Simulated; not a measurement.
# SiO2 (P3_121):Ge_Si, thermodynamic levels from a 72-atom cell

Wanted: the transition levels of a substitutional impurity in SiO2 (P3_121), from a cell of 72 host atoms with 1 Si taken out and 1 Ge put in.

Calculated with an electronic-structure code; place-levels on r2SCAN runs: charge-transition levels and formation energies with image-charge correction and potential alignment at the atomic sites; PAW set soft_1.

### Step 1. Set-up

The cell holds 72 atoms: 23 Si, 48 O and 1 Ge. Its edges and angles: a = 9.842 Å, b = 9.842 Å, c = 10.833 Å, α = 90.0°, β = 90.0°, γ = 120.0°. It derives from SiO2 (space group P3_121). Nearest the centre at fractional (0.266, 0.266, 0.500): Ge10 at 0.00 Å, O9 at 1.61 Å, O14 at 1.61 Å, O16 at 1.62 Å, O4 at 1.62 Å, Si30 at 3.06 Å, Si38 at 3.06 Å, Si12 at 3.06 Å.

Screening for the image-charge correction: ε∞ = (2.49, 2.49, 2.52), ε0 = (4.64, 4.64, 4.86), computed on the host (DFPT, PBEsol, on the r2SCAN cell), and a cell off the functional's own equilibrium shifts the ionic part.

The cell's shortest repeat is 9.8 Å.

### Step 2. What was run first

A transition level is the Fermi level at which two charge states cost the same, so each charge needs its own total energy, at its own relaxed structure.

Random displacements of about 0.05 Å break the site symmetry at the start, so that the relaxation can reach a distorted minimum if there is one. Forces are taken at one point at (¼, ¼, ¼). The cell holds 1 electron more than the neutral one, with a uniform background that keeps it neutral on the whole. The electron count is odd, so at least one spin is unpaired; this run locks the moment at 1 μB.

The sampling was tested on the host first: at the k-points planned (1x1x1 shifted 0.25 0.25 0.25) its energy lies 0.000 eV an atom from the dense-mesh value, under the bound of 0.02 eV set for this test; that bounds the host's error, not the defect's.

One of the inputs; charge, spin and start change from state to state.

Contents of qm1_M1.relax/input.yaml:

```yaml
crystal:
  lattice:
    - [9.84220413, 0.0, 0.0]
    - [-4.92110207, 8.52359881, 0.0]
    - [0.0, 0.0, 10.83306953]
  atoms:
    - { symbol: Si, position: [0.26551436, 0.26551436, 0.0] }
    - { symbol: Si, position: [0.0, 0.23448564, 0.33333333] }
[... 1 atom line left out ...]
    - { symbol: O, position: [0.13451903, 0.2066065, 0.39229212] }
[... 1 atom line left out ...]
    - { symbol: O, position: [0.07208747, 0.36548097, 0.22562545] }
[... 1 atom line left out ...]
    - { symbol: O, position: [0.36548097, 0.07208747, 0.27437455] }
    - { symbol: O, position: [0.42791253, 0.2933935, 0.44104122] }
    - { symbol: Ge, position: [0.26551436, 0.26551436, 0.5] }
[... 1 atom line left out ...]
    - { symbol: Si, position: [0.23448564, 0.0, 0.66666667] }
[... 1 atom line left out ...]
    - { symbol: O, position: [0.2933935, 0.42791253, 0.55895878] }
    - { symbol: O, position: [0.07208747, 0.36548097, 0.72562545] }
    - { symbol: O, position: [0.2066065, 0.13451903, 0.60770788] }
    - { symbol: O, position: [0.36548097, 0.07208747, 0.77437455] }
[... 8 atom lines left out ...]
    - { symbol: O, position: [0.36548097, 0.57208747, 0.27437455] }
[... 3 atom lines left out ...]
    - { symbol: Si, position: [0.23448564, 0.5, 0.66666667] }
[... 1 atom line left out ...]
    - { symbol: O, position: [0.2933935, 0.92791253, 0.55895878] }
[... 1 atom line left out ...]
    - { symbol: O, position: [0.2066065, 0.63451903, 0.60770788] }
    - { symbol: O, position: [0.36548097, 0.57208747, 0.77437455] }
[... 2 atom lines left out ...]
    - { symbol: Si, position: [0.5, 0.23448564, 0.33333333] }
[... 3 atom lines left out ...]
    - { symbol: O, position: [0.57208747, 0.36548097, 0.22562545] }
[... 2 atom lines left out ...]
    - { symbol: O, position: [0.92791253, 0.2933935, 0.44104122] }
[... 5 atom lines left out ...]
    - { symbol: O, position: [0.57208747, 0.36548097, 0.72562545] }
[... 20 atom lines left out ...]
    - { symbol: O, position: [0.92791253, 0.7933935, 0.94104122] }
  host:
    repeats: [2, 2, 2]
    atoms:
      - { symbol: Si, position: [0.53102872, 0.53102872, 0.0] }
      - { symbol: Si, position: [0.0, 0.46897128, 0.66666667] }
      # ... 7 more atoms of the perfect host
total_charge: -1
basis:
  ecutwfc: 500
  xc_grid: 2
hamiltonian:
  xc: r2scan
  pseudopotentials: { kind: paw, paw: { folder: soft_1 } }
kpoints:
  mp_grid: { grid: [1, 1, 1], shift: [0.25, 0.25, 0.25] }
magnetization:
  spin_polarized: true
  initial_magnetization: 1
  spin_locking: { lock_magnetization: hard }
scf:
  occupations: { method: fixed }
  max_iter: 100
output:
  forces: true
  charged_corrections:
    epsilon: [2.49, 2.49, 2.52]
    static_epsilon: [4.64, 4.64, 4.86]
    defect_position: [0.265514, 0.265514, 0.5]
relax:
  f_tol: 0.02
  max_steps: 80
  random_displacement: { amplitude: 0.05, seed: 8218 }
checkpoint:
  write: "../qm1_M1.relax.run"
  compress: false
  write_wavefunctions: true
  write_every: 100000
```

Command:

```sh
dft run input.yaml --threads 8 --pin off --max-ram 22609MiB --backend cpu --events-out ev --progress --plain --runs-dir out
```

Defect states can disperse in a cell of this size, so the energy is taken again at a 2×2×2 shifted mesh, on the relaxed structure.

The run of this state that the levels use, under r2SCAN:

Contents of qm1_M1.point/input.yaml:

```yaml
crystal:
  checkpoint: "../qm1_M1.relax.run"
  host: checkpoint
total_charge: -1
basis:
  ecutwfc: 500
  xc_grid: 2
hamiltonian:
  xc: r2scan
  pseudopotentials: { kind: paw, paw: { folder: soft_1 } }
kpoints:
  mp_grid: { grid: [2, 2, 2], shift: [0.5, 0.5, 0.5] }
magnetization:
  spin_polarized: true
  initial_magnetization: 1
  spin_locking: { lock_magnetization: hard }
scf:
  occupations: { method: fermi_dirac, width: 0.01 }
  max_iter: 100
output:
  forces: true
  eigenvalues: true
  charged_corrections:
    epsilon: [2.49, 2.49, 2.52]
    static_epsilon: [4.64, 4.64, 4.86]
    defect_position: [0.265514, 0.265514, 0.5]
  eigenstates: { localisation: true }
  populations: true
  efg: {}
  band_densities: [{ bands: [v1, v1] }, { bands: [c1, c1] }]
  write_density: true
  write_potential: true
  volumetric_format: npy
  elf: true
checkpoint:
  read: "../qm1_M1.relax.run"
  write: "../qm1_M1.point.run"
  compress: false
  write_wavefunctions: false
  write_every: 100000
```

Relaxations under r2SCAN at one point at (¼, ¼, ¼); times on 8 threads of Arm Neoverse V2, shared host:

```tsv
charge	moment (μB)	occupations	outcome	steps	largest displacement against the far atoms (Å)	time
−1	1	fixed	converged	13	0.64	5.1 min
0	0	fixed	converged	5	0.18	63 s
+1	1	fixed	converged	8	0.18	4.1 min
```

Single points under r2SCAN at a 2×2×2 shifted mesh; times on 8 threads of Arm Neoverse V2, shared host:

```tsv
charge	moment (μB)	occupations	outcome	time
−1	1	fermi-dirac	converged	2.5 min
0	0	fermi-dirac	converged	62 s
+1	1	fermi-dirac	converged	3.7 min
```

Distances (Å) from Ge10 to the nearest atoms after relaxation with r2SCAN:

```tsv
charge	moment (μB)	1.	2.	3.	4.	5.	6.
−1	1	O 1.81	O 1.81	O 1.88	O 1.88	Si 3.06	Si 3.06
0	0	O 1.73	O 1.73	O 1.73	O 1.73	Si 3.10	Si 3.10
+1	1	O 1.73	O 1.73	O 1.73	O 1.73	Si 3.10	Si 3.10
```

### Step 3. place-levels, r2SCAN

A charged cell interacts with its images and the background, and its potential has another zero than the host's. place-levels removes the first by a point-charge model, screened by the static dielectric constant since the ions have relaxed around the charge, and the second by comparing potentials at atoms far from the defect.

The host is a run of the defect-free crystal in the same cutoffs, grids and k-points, so that basis and sampling errors cancel in part in the differences. The host is run in a cell of 9 atoms on a matching mesh. Its band edges are searched through the zone by a band path, so the gap is smaller than, or equal to, that on the mesh. Chemical potentials are energies per atom of Si (diamond) and Ge (diamond), run with the same functional and cutoff.

Contents of levels.point.yaml:

```yaml
host:
  run: host.point.run
states: [qm1_M1.point.run, q0.point.run, qp1_M1.point.run]
geometry_from:
  qm1_M1.point.run: qm1_M1.relax.run
  q0.point.run: q0.relax.run
  qp1_M1.point.run: qp1_M1.relax.run
  host.point.run: host.relax.run
chemical_potentials:
  Si:
    energy: -639.06578
    dataset: <sha256 of the dataset>
  Ge:
    energy: -4302.915218
    dataset: "<sha256 of the dataset>"
epsilon: [2.49, 2.49, 2.52]
static_epsilon: [4.64, 4.64, 4.86]
vertical:
  - { from: qm1_M1.point.run, to: qm1_M1.point_neutral.run }
  - { from: qp1_M1.point.run, to: qp1_M1.point_neutral.run }
```

Command:

```sh
dft place-levels levels.point.yaml -- --threads 8 --pin off --max-ram 22609MiB
```

Numbers of over 12 decimals in the logs are rounded to 6 here.

The log of the run:

```text
[... repeated set-up lines and file paths are left out, and long positions are rounded to six places ...]
(+1/0) 0.000 eV above the valence edge (-0.274 eV without the band-filling correction), 6.602 eV under the conduction edge
(0/-1) 6.241 eV above the valence edge, 0.361 eV under the conduction edge
formation energy of charge +1: +3.906 eV with the Fermi level at the valence edge
formation energy of charge 0: +3.906 eV with the Fermi level at the valence edge
formation energy of charge -1: +10.147 eV with the Fermi level at the valence edge
vertical -1 to 0: no energy, since no alignment is typed
  the change from vertical[0].from (qm1_M1.point.run) to vertical[0].to (qm1_M1.point_neutral.run): by its potential at epsilon [2.49, 2.49, 2.52] it stands at 0.203 0.202 0.500, with an rms radius of about 1.4 Å (0.5 0.5 1.2 Å across the planes of the cell's [...]
vertical +1 to 0: no energy, since no alignment is typed
  the change from vertical[1].from (qp1_M1.point.run) to vertical[1].to (qp1_M1.point_neutral.run): by its potential at epsilon [2.49, 2.49, 2.52] it stands at 0.804 0.733 0.980, with an rms radius of about 6.4 Å (3.0 3.4 4.6 Å across the planes of the cell's [...]
  edges by r2scan, gap 6.602 eV; the host is sampled to repeats of 19.68 Å
  the defect's cells are sampled to repeats of 19.68 Å, like sampling
  charge +1: -46384.0828 eV with its correction of +0.315 eV, at epsilon [4.64, 4.64, 4.86], aligned at sites: -0.1329 eV, mean over 31 atomic sites at or beyond 4.92 Å from the defect at [0.2655, 0.2655, 0.5000], with +0.000000 for the charge's moments and [...]
  states[2] (qp1_M1.point.run): levels filled in part (TS 0.013 eV): its energy is of no whole electron's
  charge 0: +0.000 eV for its dipole among its images, +0.000 omitted
  charge -1: -46374.0952 eV with its correction of +0.307 eV, at epsilon [4.64, 4.64, 4.86], aligned at sites: +0.1409 eV, mean over 31 atomic sites at or beyond 4.92 Å from the defect at [0.2655, 0.2655, 0.5000], with +0.000000 for the charge's moments and [...]
  of states[2] (qp1_M1.point.run): it parts from the run at its places by a charge that spreads by about 4.6 Å along one vector (1.9 Å or more is wide), by its potential at epsilon [2.49, 2.49, 2.52], taken for that of held ions (one typed too small widens [...]
  of states[1] (q0.point.run): its displacements don't fall off away from the defect: farther atoms stand 0.026 Å off the host's places. [...]
  of states[0] (qm1_M1.point.run): its alignment with the host at atomic sites is doubtful: the mean over the far sites moves by -0.0657 eV from their farther parts to their nearer, more than 0.05 eV. [...]
  of vertical[0].from (qm1_M1.point.run): stability_check_not_made
  vertical[1].from (qp1_M1.point.run): levels filled in part (TS 0.013 eV): its energy is of no whole electron's
  of vertical[1].from (qp1_M1.point.run): its displacements don't fall off away from the defect: farther atoms stand 0.028 Å off the host's places. [...]
  of vertical[1].to (qp1_M1.point_neutral.run): its displacements don't fall off away from the defect: farther atoms stand 0.028 Å off the host's places. [...]
```

Elapsed: 0.45 s, on 8 threads of Arm Neoverse V2, shared host.

Levels between the charges placed, in eV above the valence top:

```tsv
	gap (eV)	(+1/0)	(0/−1)
r2SCAN	6.60	0.00	6.24
```

Corrections by state:

```tsv
charge	moment (μB)	image terms and alignment (eV)	band filling (eV)	ε used	over the lowest of its charge, as the program ranks them, band filling apart (eV)
+1	1.0	0.315	-0.274	principal values (4.64, 4.64, 4.86)	0.000
0	0.0	0.000	-	-	0.000
−1	1.0	0.307	-	principal values (4.64, 4.64, 4.86)	0.000
```

The charged structures listed were also run neutral, and place-levels reads from each pair, by the potential or the spins, how wide the charge is by which they differ; that can be the carrier of either run.

```tsv
charge	rms radius (Å)	spread where it is widest against the cell (Å)	wide from (Å)	reading
+1	6.4	4.56	1.88	wide
−1	1.4	1.22	1.88	narrow
```

The neutral runs of these pairs need not share the spin of the lowest neutral state, and very wide values only mean spread over the cell.

From the program's caveats on the states, each cut to its opening words:

- charge +1 (1 μB): it parts from the run at its places by a charge that spreads by about 4.6 Å along one vector (1.9 Å or more is wide), by its potential at epsilon [2.49, 2.49, [...]
- charge +1 (1 μB): a band-filling correction moves a carrier to the host's band edge, which changes its energy by -0.274 eV
- charge +1 (1 μB): its alignment with the host at atomic sites is doubtful: the mean over the far sites moves by +0.0719 eV from their farther parts to their nearer, more than [...]
- charge +1 (1 μB): its displacements don't fall off away from the defect: farther atoms stand 0.028 Å off the host's places
- charge +1 (1 μB), −1 (1 μB): flagged: stability check not made
- charge 0: its displacements don't fall off away from the defect: farther atoms stand 0.026 Å off the host's places
- charge −1 (1 μB): its alignment with the host at atomic sites is doubtful: the mean over the far sites moves by -0.0657 eV from their farther parts to their nearer, more than [...]

The host's formation energy from the elements is -3.018 eV per atom; it sets how far the chemical potentials can move.

Limit set by the element alone; other compounds of these elements are not counted. Chemical potentials from the elements' reference states: O 0.00 eV, Si -9.06 eV, Ge 0.00 eV. Formation energy by charge state (O-rich; gap 6.60 eV):

```tsv
charge	at valence top (eV)	at conduction bottom (eV)	correction included (eV)
+1	-5.15	1.45	0.04
0	-5.15	-5.15	0.00
−1	1.09	-5.51	0.31
```

Fermi level (eV), lowest formation energy (eV) and a bar from the least value:
```
     0.00      -5.15 ##############################
     0.60      -5.15 ##############################
     1.20      -5.15 ##############################
     1.80      -5.15 ##############################
     2.40      -5.15 ##############################
     3.00      -5.15 ##############################
     3.60      -5.15 ##############################
     4.20      -5.15 ##############################
     4.80      -5.15 ##############################
     5.40      -5.15 ##############################
     6.00      -5.15 ##############################
     6.60      -5.51
```

Limit set by the element alone; other compounds of these elements are not counted. Chemical potentials from the elements' reference states: Si 0.00 eV, O -4.53 eV, Ge 0.00 eV. Formation energies (Si-rich), with the Fermi level at the valence top and at the conduction bottom (gap 6.60 eV):

```tsv
charge	at valence top (eV)	at conduction bottom (eV)	correction included (eV)
+1	3.91	10.51	0.04
0	3.91	3.91	0.00
−1	10.15	3.55	0.31
```

| Fermi level (eV) | lowest formation energy (eV) |
| --- | --- |
| 0.00 | 3.91 |
| 0.60 | 3.91 |
| 1.20 | 3.91 |
| 1.80 | 3.91 |
| 2.40 | 3.91 |
| 3.00 | 3.91 |
| 3.60 | 3.91 |
| 4.20 | 3.91 |
| 4.80 | 3.91 |
| 5.40 | 3.91 |
| 6.00 | 3.91 |
| 6.60 | 3.55 |

### Step 4. The same at the relaxations' own k-points

The relaxations' own energies give the levels at their sampling, for comparison.

Contents of levels.relax_mesh.yaml:

```yaml
host:
  run: host.relax.run
states: [qm1_M1.relax.run, q0.relax.run, qp1_M1.relax.run]
chemical_potentials:
  Si:
    energy: -639.06578
    dataset: <sha256 of the dataset>
  Ge:
    energy: -4302.915218
    dataset: "<sha256 of the dataset>"
```

Command:

```sh
dft place-levels levels.relax_mesh.yaml -- --threads 8 --pin off --max-ram 22609MiB
```

The log of the run:

```text
[...]
(0/-1) 6.242 eV above the valence edge, 0.360 eV under the conduction edge
formation energy of charge +1: +3.904 eV with the Fermi level at the valence edge
formation energy of charge 0: +3.904 eV with the Fermi level at the valence edge
formation energy of charge -1: +10.146 eV with the Fermi level at the valence edge
  edges by r2scan, gap 6.602 eV; the host is sampled to repeats of 14.64 Å
[... the lines on each state left out ...]
```

Run time: 0.15 s. Hardware: 8 threads.

Levels between neighbouring charges, in eV above the valence top:

```tsv
	gap (eV)	(+1/0)	(0/−1)
one point at (¼, ¼, ¼)	6.60	0.00	6.24
a 2×2×2 shifted mesh	6.60	0.00	6.24
```

Going from one point at (¼, ¼, ¼) to a 2×2×2 shifted mesh moves the levels that carry no band-filling term by up to 0.00 eV and formation energies against the elements by up to 0.00 eV; band-filling terms, which differ between samplings, are in these energies.

### Step 5. Summary of results

```json
{
  "gap of the host": "6.60 eV (r2SCAN)",
  "level (plus 1/0)": "0.00 eV above the valence top (-0.27 eV above the valence top without the band-filling term)",
  "level (0/minus 1)": "6.24 eV above the valence top",
  "lowest of the charges placed, just above the valence top (0.02 eV)": "0",
  "lowest of the charges placed, just below the conduction bottom (0.02 eV)": "−1",
  "lowest formation energy at mid-gap of the charges run, O-rich": "-5.15 eV",
  "lowest formation energy at mid-gap of the charges run, Si-rich": "3.91 eV"
}
```

In words: Of the charges placed (−1, 0 and +1), the lowest changes at 6.24 eV (0/−1) above the valence top, in a gap of 6.60 eV. Charges below −1 were not placed, so these runs say nothing of levels that involve them. States placed: +1 at 1 μB; 0 at 0 μB; −1 at 1 μB. Other spin states or structures, where not listed, weren't placed. The program finds carriers beyond a band edge of the host and adds a band-filling term at charge +1 (-0.27 eV); steps to such a charge show no bound level, and a defect level inside a band would be read the same way. Ge is taken at its element; compounds, which aren't counted here, bound the chemical potentials and would shift these formation energies. The lowest formation energy (O-rich) is negative across the gap, so the defect would form by itself: these chemical potentials lie beyond what competing compounds allow, or the host is unstable against it. Going from one point at (¼, ¼, ¼) to a 2×2×2 shifted mesh moves the levels that carry no band-filling term by up to 0.00 eV and formation energies against the elements by up to 0.00 eV; band-filling terms, which differ between samplings, are in these energies. The program doubts the alignment of potentials for at least one state, a sign that the cell is small. Limits: r2SCAN makes the gap too small and tends to spread out bound carriers; where a gas molecule sets a chemical potential or the host's formation energy, its binding is uncorrected.

[Logs are printed without paths, hosts, clocks, repeated set-up lines and the standing remarks that a program may print on its own settings, such as how far it seeks lower states.]

[Hosts, paths, dates, database ids (printed as entryN), source tags and the programs' standing remarks are cut or masked in the printed files.]

[Where a table of states has a column of steps, it counts the stored structures, which are thinned; the runs took as many ionic steps or more.]

[A defect's name tells the site on which it was built; relaxed atoms can leave that site.]

[For some hosts the program warned that the k-mesh of the response run may be too coarse for force constants and the static dielectric constant; such warnings are not shown here.]
